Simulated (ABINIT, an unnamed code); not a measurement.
# W (Tungsten): phonons and their coupling to the electrons, part 7 of 7

How strong is the electron-phonon coupling in W (Tungsten)?

ABINIT 10.8.3; DFT PBE, scalar-relativistic, plane waves, PseudoDojo norm-conserving pseudopotentials.

So far, electron-phonon coupling constant: step 10 (coupling on the Fermi surface) 0.264; step 11 (integration Gaussian, broadening 0.005 Ha) 0.240; step 12 (integration Gaussian, broadening 0.01 Ha) 0.383. Also logarithmic mean frequency weighted by the coupling (K): step 10 212; step 11 216; step 12 212.

**14. Cross-check with the unnamed code**

A second program on the same cell, potentials, cutoff and meshes tests the implementation of the phonon response, not its convergence. Its couplings are summed in its own way.

This step: DFT PBE, scalar-relativistic, plane waves, PseudoDojo norm-conserving pseudopotentials (unnamed code).

The input, input.yaml:

```yaml
crystal:
  lattice:
    - [-1.5921162351, 1.5921162351, 1.5921162351]
    - [1.5921162351, -1.5921162351, 1.5921162351]
    - [1.5921162351, 1.5921162351, -1.5921162351]
  atoms:
    - { symbol: W, position: [0.0, 0.0, 0.0] }
kpoints:
  mp_grid: { grid: [12, 12, 12] }
hamiltonian:
  xc: pbe
  pseudopotentials: { kind: nc, accuracy: standard }
scf:
  occupations: { method: gaussian, width: 0.27211 }
output:
  eigenvalues: true
basis:
  ecutwfc: 843.553
phonons:
  method: dfpt
  qmesh: [4, 4, 4]
  temperatures: { t_max: 1000, t_step: 50 }
  qpath:
    path:
      - [[0.0, 0.0, 0.0], [0.5, -0.5, 0.5], [0.0, 0.0, 0.5], [0.0, 0.0, 0.0], [0.25, 0.25, 0.25], [0.5, -0.5, 0.5]]
      - [[0.25, 0.25, 0.25], [0.0, 0.0, 0.5]]
    npoints: 10
  electrical_resistivity: { temperatures: [77, 300], mesh: [24, 24, 24] }
```

Command:

```bash
> dft run input.yaml --threads 4 --pin off --max-ram 16384MiB --backend cpu --events-out ev --progress --plain --runs-dir out
```

Numbers of over 12 decimals in the logs are rounded to 6 here.

What it wrote:

```text
Warning: basis.ecutwfc = 843.553 eV is below the records' recommended 1006.821291 eV, and the density's cutoff is lower with it unless basis.ecutrho_ratio is high enough to keep the records' density cutoff: compare with a run at a higher cutoff
Engine: dft, x86_64-unknown-linux-gnu
Pseudopotentials: kind: nc
Pseudopotential: W, nc, valence charge 14, recommended cutoff 1006.821291 eV (normal), W.nc.paw (PseudoDojo's, or run here from an input of PseudoDojo's; its table is named by hamiltonian.pseudopotentials.accuracy)
Functional definition: PBE
  parameter kappa = 0.804
  parameter beta = 0.066725
  exchange = pbe_x(kappa = kappa, mu = beta*pi^2/3)
  correlation = pbe_c(beta = beta)
Crystal: 1 atoms, lattice volume = 16.143 Å³
Basis set: ecut = 843.553 eV, 935 PW (Γ), exchange–correlation on 54×54×54 points (8 copies of the dense FFT grid, shifted against one another)
Bands: 11, of which v1, the nominal top of the filled ones, is band 7 counted from 1 (6 counted from 0)
Symmetry: 48 space group operations
k-points: 72 of 1728
Non-local potential: W, projectors of the file, l = 0: 2, l = 1: 2, l = 2: 2, l = 3: 2
Initial density: superposition of atomic densities (chi_scale 0.1, normalization cell)
Initial wavefunctions: pseudopotential atomic-orbital guess
Functional: x = pbe(κ = 0.804, μ = 0.219515), c = pbe(β = 0.066725)
SCF iter   1: F=—  HF=-2064.254342 eV  |F-HF|=—  |Δ(HF+E_count)|=         —  Δρ=6.40e-2  dr2=5.42e-1  ethr=3.10e-3  ⟨swp⟩=6.0  Hψ=5591  notcnv=0
preconditioner: auto → none  [metal: Δε(μ)=0.033 eV  Ē_g=9.077 eV  σ=0.272 eV  W_gap=0.07  n_scr=0 (ndim 8)  ℏωp=22.6 eV  f_vac=0.000  D(μ)=0.37/eV (n_scr^D=0)]
SCF iter   2: F=—  HF=-2064.075122 eV  |F-HF|=—  |Δ(HF+E_count)|=   1.79e-1  Δρ=2.44e-2  dr2=3.81e-2  ethr=3.10e-3  ⟨swp⟩=2.8  Hψ=1966  notcnv=0  defer=6
SCF iter   3: F=—  HF=-2064.072562 eV  |F-HF|=—  |Δ(HF+E_count)|=   2.56e-3  Δρ=7.36e-3  dr2=2.57e-3  ethr=2.72e-4  ⟨swp⟩=1.9  Hψ=974  notcnv=0  defer=6
SCF iter   4: F=—  HF=-2064.072909 eV  |F-HF|=—  |Δ(HF+E_count)|=   3.46e-4  Δρ=2.78e-4  dr2=2.31e-6  ethr=1.84e-5  ⟨swp⟩=1.0  Hψ=786  notcnv=0  defer=6
SCF iter   5: F=—  HF=-2064.072931 eV  |F-HF|=—  |Δ(HF+E_count)|=   2.20e-5  Δρ=1.37e-4  dr2=3.53e-7  ethr=1.65e-8  ⟨swp⟩=3.2  Hψ=1692  notcnv=0  defer=6
SCF iter   6: F=—  HF=-2064.072929 eV  |F-HF|=—  |Δ(HF+E_count)|=   1.69e-6  Δρ=4.30e-5  dr2=5.57e-8  ethr=2.52e-9  ⟨swp⟩=2.0  Hψ=1178  notcnv=0  defer=6
SCF iter   7: F=—  HF=-2064.072929 eV  |F-HF|=—  |Δ(HF+E_count)|=   1.91e-8  Δρ=1.35e-5  dr2=4.77e-9  ethr=3.98e-10  ⟨swp⟩=2.3  Hψ=1220  notcnv=0  defer=6
SCF iter   8: F=—  HF=-2064.072929 eV  |F-HF|=—  |Δ(HF+E_count)|=   1.71e-9  Δρ=1.57e-6  dr2=7.01e-11  ethr=3.41e-11  ⟨swp⟩=2.6  Hψ=1301  notcnv=0  defer=6
SCF iter   9: F=-2064.072929 eV  HF=-2064.072929 eV  |F-HF|=4.55e-13  |Δ(HF+E_count)|=  2.46e-11  Δρ=4.78e-8  dr2=1.30e-13  ethr=1.00e-12  ⟨swp⟩=8.2  Hψ=4666  notcnv=0
SCF 1 converged in 9 iterations: F = -2064.072929 eV  dr2 = 1.30e-13
NSCF: frozen V_eff on 72 k-points
WARN: eigensolver did not converge in 14 slots of this pass, the one above among them; of largest residual over every band (k=1): 1 band(s) unlocked (lowest unlocked band 10, counted from 0; max residual 5.05e-3 eV among the unlocked bands, 5.05e-3 eV over every band); of lowest unlocked band (k=1): band 10
NSCF: frozen V_eff on 163 k-points
DFPT response loops at q = (0, 0, 0) (fractional): preconditioner auto → Kerker (q_TF=auto, 2.664 Å⁻¹) (partly filled bands, converged f_vac=0.000); β = 1.00, the filter's whole step (`scf.mixing.beta` (0.50) is not read by the response loops under this deck's `scf.mixing.preconditioner`; to damp them name `kerker` or `kerker_dos`, under which they read `scf.mixing.beta`, and type it under 1.00, their step now; both keys bind the ground state too); Broyden in place of MSR1
NSCF: frozen V_eff on 1872 k-points
DFPT response loops at q = (0, 0, 0.25) (fractional): mixed as the last ones told, above
NSCF: frozen V_eff on 952 k-points
DFPT response loops at q = (0, 0, -0.5) (fractional): mixed as the last ones told, above
NSCF: frozen V_eff on 3456 k-points
DFPT response loops at q = (0, 0.25, 0.25) (fractional): mixed as the last ones told, above
NSCF: frozen V_eff on 524 k-points
DFPT response loops at q = (0.25, 0.25, 0.25) (fractional): mixed as the last ones told, above
NSCF: frozen V_eff on 1020 k-points
DFPT response loops at q = (0.25, 0.25, -0.25) (fractional): mixed as the last ones told, above
NSCF: frozen V_eff on 1872 k-points
DFPT response loops at q = (0.25, -0.5, -0.5) (fractional): mixed as the last ones told, above
NSCF: frozen V_eff on 326 k-points
DFPT response loops at q = (-0.5, -0.5, -0.5) (fractional): mixed as the last ones told, above
SCF iter   1: F=—  HF=-2064.254342 eV  |F-HF|=—  |Δ(HF+E_count)|=         —  Δρ=6.40e-2  dr2=5.42e-1  ethr=3.10e-3  ⟨swp⟩=6.0  Hψ=5591  notcnv=0
SCF iter   2: F=—  HF=-2064.075122 eV  |F-HF|=—  |Δ(HF+E_count)|=   1.79e-1  Δρ=2.44e-2  dr2=3.81e-2  ethr=3.10e-3  ⟨swp⟩=2.8  Hψ=1966  notcnv=0  defer=6
SCF iter   3: F=—  HF=-2064.072562 eV  |F-HF|=—  |Δ(HF+E_count)|=   2.56e-3  Δρ=7.36e-3  dr2=2.57e-3  ethr=2.72e-4  ⟨swp⟩=1.9  Hψ=974  notcnv=0  defer=6
SCF iter   4: F=—  HF=-2064.072909 eV  |F-HF|=—  |Δ(HF+E_count)|=   3.46e-4  Δρ=2.78e-4  dr2=2.31e-6  ethr=1.84e-5  ⟨swp⟩=1.0  Hψ=786  notcnv=0  defer=6
SCF iter   5: F=—  HF=-2064.072931 eV  |F-HF|=—  |Δ(HF+E_count)|=   2.20e-5  Δρ=1.37e-4  dr2=3.53e-7  ethr=1.65e-8  ⟨swp⟩=3.2  Hψ=1692  notcnv=0  defer=6
SCF iter   6: F=—  HF=-2064.072929 eV  |F-HF|=—  |Δ(HF+E_count)|=   1.69e-6  Δρ=4.30e-5  dr2=5.57e-8  ethr=2.52e-9  ⟨swp⟩=2.0  Hψ=1178  notcnv=0  defer=6
SCF iter   7: F=—  HF=-2064.072929 eV  |F-HF|=—  |Δ(HF+E_count)|=   1.91e-8  Δρ=1.35e-5  dr2=4.77e-9  ethr=3.98e-10  ⟨swp⟩=2.3  Hψ=1220  notcnv=0  defer=6
SCF iter   8: F=—  HF=-2064.072929 eV  |F-HF|=—  |Δ(HF+E_count)|=   1.71e-9  Δρ=1.57e-6  dr2=7.01e-11  ethr=3.41e-11  ⟨swp⟩=2.6  Hψ=1301  notcnv=0  defer=6
SCF iter   9: F=-2064.072929 eV  HF=-2064.072929 eV  |F-HF|=4.55e-13  |Δ(HF+E_count)|=  2.46e-11  Δρ=4.96e-8  dr2=1.27e-13  ethr=1.00e-12  ⟨swp⟩=3.0  Hψ=2085  notcnv=0
SCF 2 converged in 9 iterations: F = -2064.072929 eV  dr2 = 1.27e-13
NSCF: frozen V_eff on 72 k-points
NSCF: frozen V_eff on 145 k-points
[...]
SCF converged after 9 iterations
Free energy (F): -2064.072929 eV
Harris-Foulkes:  -2064.072929 eV  (|F-HF|=4.55e-13)
Internal energy: -2064.055123 eV  (E = F + TS)
E sigma→0 (E₀):  -2064.064026 eV
Entropy (-TS):   -0.017806 eV (-17.806 meV/atom)
Fermi energy:    22.004309 eV
--- Per-component energies (eV) ---
  E_band       = -89.132260
  E_kinetic    = 551.792504
  E_local      = -1116.387533  (includes V_loc(G=0)·N_el)
  E_nonlocal   = 342.698920
  E_hartree    = 221.505181
  E_xc         = -450.854876
  E_vxc        = -310.246523  (∫ρ·V_xc dr)
  E_ewald      = -1612.809320
  E_smearing   = -0.017806  (= −TS)
  E_closure    = -0.000000  (closes the sum)
  Σ components = -2064.072929   (vs F -2064.072929, Δ=0.00e0)
--- Band table (eV; the first three rows and the last of 72) ---
  k-point 0: bands = [... 3 lower, -15.7162, 12.5438, 20.8804, 20.8804, 20.8804, 24.2961, 24.2961, 36.5383]
  k-point 1: bands = [... 3 lower, -15.7166, 12.8702, 20.6860, 20.8310, 21.1976, 24.0058, 24.3013, 36.8027]
  k-point 2: bands = [... 3 lower, -15.7177, 13.7653, 20.1964, 20.5862, 22.1252, 23.6194, 24.3469, 37.2356]
  k-point 71: bands = [... 3 lower, -16.5667, 16.3977, 16.3977, 27.1153, 27.1153, 27.1153, 30.1718, 30.1718]
--- Phonons (Γ-DFPT): 1 representative perturbation + reference (Σ response iterations 4) ---
  ASR residual: 9.451e-5 → 0.000e0 eV/Å²; symmetrization residual: 4.066e-20 eV/Å²
  ASR residual per site (eV/Å²): 9.45e-5
  Γ frequencies (cm⁻¹): 0.00 0.00 0.00
--- Phonons (arbitrary-q DFPT): 8 irreducible q on the 4×4×4 mesh ---
  q = [0.0000, 0.0000, 0.0000] (star 1, of the zone-centre solve; hermiticity 1.94e-24, symmetrization 1.00e-15): -0.00 -0.00 -0.00
  q = [0.0000, 0.0000, 0.2500] (star 12, 2 solved perturbations in 1446 linear systems a pass and spin channel, the states on 936 of 1728 k-point pairs; hermiticity 5.03e-14, symmetrization 1.67e-13): 98.04 98.67 159.27
  q = [0.0000, 0.0000, -0.5000] (star 6, 2 solved perturbations in 756 linear systems a pass and spin channel, the states on 476 of 1728 k-point pairs; hermiticity 4.44e-14, symmetrization 7.29e-14): 124.76 147.06 216.51
  q = [0.0000, 0.2500, 0.2500] (star 24, 2 solved perturbations in 2664 linear systems a pass and spin channel, the states on 1728 of 1728 k-point pairs; hermiticity 7.55e-9, symmetrization 2.27e-14): 146.80 164.16 192.37
  q = [0.2500, 0.2500, 0.2500] (star 2, 1 solved perturbation on 262 of 1728 k-point pairs; hermiticity 3.28e-14, symmetrization 2.18e-13): 174.00 174.00 174.00
  q = [0.2500, 0.2500, -0.2500] (star 6, 2 solved perturbations in 804 linear systems a pass and spin channel, the states on 510 of 1728 k-point pairs; hermiticity 4.57e-14, symmetrization 8.44e-14): 127.42 127.42 196.24
  q = [0.2500, -0.5000, -0.5000] (star 12, 2 solved perturbations in 1446 linear systems a pass and spin channel, the states on 936 of 1728 k-point pairs; hermiticity 6.84e-14, symmetrization 6.69e-14): 150.17 183.14 198.65
  q = [-0.5000, -0.5000, -0.5000] (star 1, 1 solved perturbation on 163 of 1728 k-point pairs; hermiticity 1.87e-14, symmetrization 3.29e-13): 176.14 176.14 176.14
  sum rule: each row above includes the acoustic sum rule's correction from the zone centre's row sums; it moved no ω² by more than (0.37 cm⁻¹)²
  mesh force constants: q→R imaginary residual 0.00e0; ASR residual 9.451e-5 → 0.000e0 eV/Å²; symmetrization residual 1.421e-14 eV/Å²
  interpolated dispersion: 62 rows × 3 modes
  density of states and harmonic sums: on the 28×28×28 q-mesh, interpolated from the force constants of a 4×4×4 supercell (no non-analytic term)
  largest difference from the sums on the solved wave vectors: F 1.11e-2 eV, S 1.52e-5 and C_V 4.03e-6 eV/K
  zero-point energy: 0.029122 eV/cell   skipped modes (ω ≤ 0): 3   left out of the sums: 4.56e-5 of the cell's modes: C_V's classical limit lies that fraction below 3 k_B per atom; for a crystal, a wire or a layer, F and S can be off by more, and a phonons.interpolated_qmesh denser along its periods is the remedy for the sampling
--- Electrical resistivity: potentials and phonons of a 4×4×4 supercell ---
  scattering by harmonic phonons alone, with no dipole-dipole term; scattering by other electrons, impurities, surfaces and spin disorder is left out, and so is spin–orbit coupling
  the resistivity is that of a variational response, whose dependence on the energy is improved iteratively
  at the Fermi level of each mesh (of a tensor a third of its trace):
           mesh   spin    states/(eV spin)  plasma energy (eV)         λ      λ_tr    ħω_log (meV)
       24×24×24                     0.2189              7.3758    0.2935    0.2891          18.570
       12×12×12                     0.2329              7.3689    0.3137    0.3099          18.709
          6×6×6                     0.2038              6.6074    0.3064    0.2904          18.837
  resistivity on the deck's mesh, µΩ·cm:
     T (K)       trace/3  mesh converged            xx            yy            zz    lowest order   relaxation time
     77.00     6.9411e-1              no     6.9411e-1     6.9411e-1     6.9411e-1       8.4801e-1         7.4419e-1
    300.00      5.7147e0              no      5.7147e0      5.7147e0      5.7147e0        6.0753e0          6.0005e0
  mean free path at 77 K (of a tensor a third of its trace): 149 nm by what each carries, 122 by the Fermi surface alone
  Hall coefficient in a weak field at 77 K (a third of the trace): 1.365e-10 m³/C (as a tensor it moves by 4.1 % between the two finest meshes); by each state's relaxation time: 1.506e-10 m³/C; by a constant relaxation time: 3.458e-11 m³/C
  mean free path at 300 K (of a tensor a third of its trace): 16.7 nm by what each carries, 14.9 by the Fermi surface alone
  Hall coefficient in a weak field at 300 K (a third of the trace): 1.507e-10 m³/C (as a tensor it moves by 1.7 % between the two finest meshes); by each state's relaxation time: 1.540e-10 m³/C; by a constant relaxation time: 3.634e-11 m³/C
  the resistivity times a path that all electrons share, by the Fermi surface of the deck's mesh alone (a third of the trace): 8.498e-16 Ω·m²
  not converged in the mesh (λ; λ_tr; the resistivity at 77 K by 6.36 %; the resistivity at 300 K by 8.84 %): between neighbouring meshes, the two finest first, λ moves by 6.89 % and 2.32 %, λ_tr by 7.18 % and 6.30 % and the resistivity by up to 8.84 % and 19.64 %; an estimate, no bound, puts it up to 6.3e-7 % above the Boltzmann equation's exact value after up to 5 iterations (at most 30 are made, fewer where the estimate is under 1.0e-6 % of each spin channel's own resistivity)
  vibrations of 64 cells: unjudged by the run; compare a larger repeat
  the changes of the potential over all sites missed a rigid shift's by 0.00 % (the site terms' by 0.00 %)
  at the force constants' own smearing the fine mesh and the k-points of their solves give squared frequencies that differ by 7.2 % of the larger at the most, at (0.25, -0.5, -0.5)
```

It took 3.3 min on 4 threads of Intel Xeon Platinum 8375C at 2.90GHz (Ice Lake), shared host; peak memory 3.2 GiB.

Read from the output:

```yaml
sum_rule_residual_before_enforcement: 9.45e-5 eV/Å²
mean_frequency: 156.6 cm⁻¹
debye_temperature_second_moment: 298 K
logarithmic_mean_frequency: 151.8 cm⁻¹
electron_phonon_coupling_constant: 0.2935
logarithmic_mean_frequency_weighted_by_the_coupling: 215.5 K
lowest_mode_on_the_q_mesh_acoustic_ones_at_the_zone_centre_apart: 98.04 cm⁻¹
vibrational_entropy_at_300_k: 33.46 J/(mol atoms K)
```

Table of alpha^2 F by phonon energy; read off at these points:

```
phonon energy (meV)  alpha^2 F
               1.00          0
               1.50     1.0e-4
               2.00     2.0e-4
               2.50     7.0e-4
               3.00     9.2e-4
               3.50    0.00130
               4.00    0.00178
               4.50    0.00216
               5.00    0.00264
               5.50    0.00312
               6.00    0.00360
               6.50    0.00408
               7.00    0.00466
               7.50    0.00524
               8.00    0.00582
               8.50    0.00649
               9.00    0.00725
               9.50    0.00840
              10.00    0.00969
              10.50     0.0112
              11.00     0.0131
              11.50     0.0156
              12.00     0.0191
              12.50     0.0237
              13.00     0.0292
              13.50     0.0361
              14.00     0.0444
              14.50     0.0547
              15.00     0.0663
              15.50     0.0814
              16.00      0.137
              16.50      0.236
              17.00      0.273
              17.50      0.294
              18.00      0.325
              18.50      0.345
              19.00      0.344
              19.50      0.348
              19.88      0.361
              20.00      0.355
              20.50      0.317
              21.00      0.247
              21.50      0.226
              22.00      0.133
              22.50      0.117
              23.00      0.120
              23.50      0.173
              24.00      0.228
              24.50      0.245
              25.00      0.300
              25.42      0.448
              25.50      0.246
              26.00     0.0670
              26.50     0.0333
```

**15. The two compared: ABINIT PseudoDojo and the unnamed code, PseudoDojo**

Numbers from this step:

```
root-mean-square difference             : 0.02 cm⁻¹
largest difference                      : 0.03 cm⁻¹
root-mean-square difference on the path : 0 cm⁻¹
largest difference on the path          : 0.1 cm⁻¹
```

The two runs side by side. Further quantities:

```
 quantity  ABINIT PseudoDojo  unnamed, PseudoDojo
        λ             0.2643               0.294
ω_log (K)              212.2               215.5
```

The interpolated bands of the two lie on top of each other.

At the solved wavevectors the largest difference (acoustic modes at Γ apart) is 0.01 % of the highest mode; λ differs by 10 %.

**16. Outcome**

```json
{"space group after relaxation": "Im-3m", "volume per atom": "16.1 Å³", "q mesh": "4×4×4", "lowest mode on the q mesh (acoustic ones at the zone centre apart)": "98.1 cm⁻¹", "zero-point energy per atom": "29.1 meV", "heat capacity at 300 K": "23.8 J/(mol atoms K)", "vibrational entropy at 300 K": "33.4 J/(mol atoms K)", "electron-phonon coupling constant": "0.264", "logarithmic mean frequency weighted by the coupling": "212.2 K", "density of states at the Fermi level": "0.396 states/eV/cell", "imaginary modes on the q mesh": "none", "largest difference from the unnamed code, PseudoDojo": "0.03 cm⁻¹"}
```

In words: These meshes don't fix the electron-phonon coupling of W (Tungsten): λ on the q mesh runs from 0.24 to 0.38 with the way of summing, weak coupling throughout. W (Tungsten) is dynamically stable on the 4×4×4 mesh; its spectrum reaches 217 cm⁻¹. λ is 0.26 by tetrahedra on the dense mesh and 0.29 by the unnamed code's sums without a broadening; neither is converged in the meshes. ABINIT PseudoDojo and the unnamed code, PseudoDojo agree to 0.03 cm⁻¹ (0.01 % of the highest mode compared) on all solved modes but the acoustic ones at Γ. These are harmonic frequencies at zero temperature: anharmonic shifts and linewidths and thermal expansion are left out. Spin-orbit coupling is left out, which can matter for the heavy elements here. In a metal the frequencies hang on the k mesh and the smearing, most of all near Kohn anomalies. The unnamed code warns that the cutoff lies 16 % under the one recommended for these files; agreement at one cutoff is not convergence.

[Host names and launcher messages were left out of these logs when they were recorded.]

[Logs are printed without paths, hosts, clocks, repeated set-up lines and the standing remarks that a program may print on its own settings, such as how far it seeks lower states.]

[Hosts, paths, dates, database ids (printed as entryN), source tags and the programs' standing remarks are cut or masked in the printed files.]
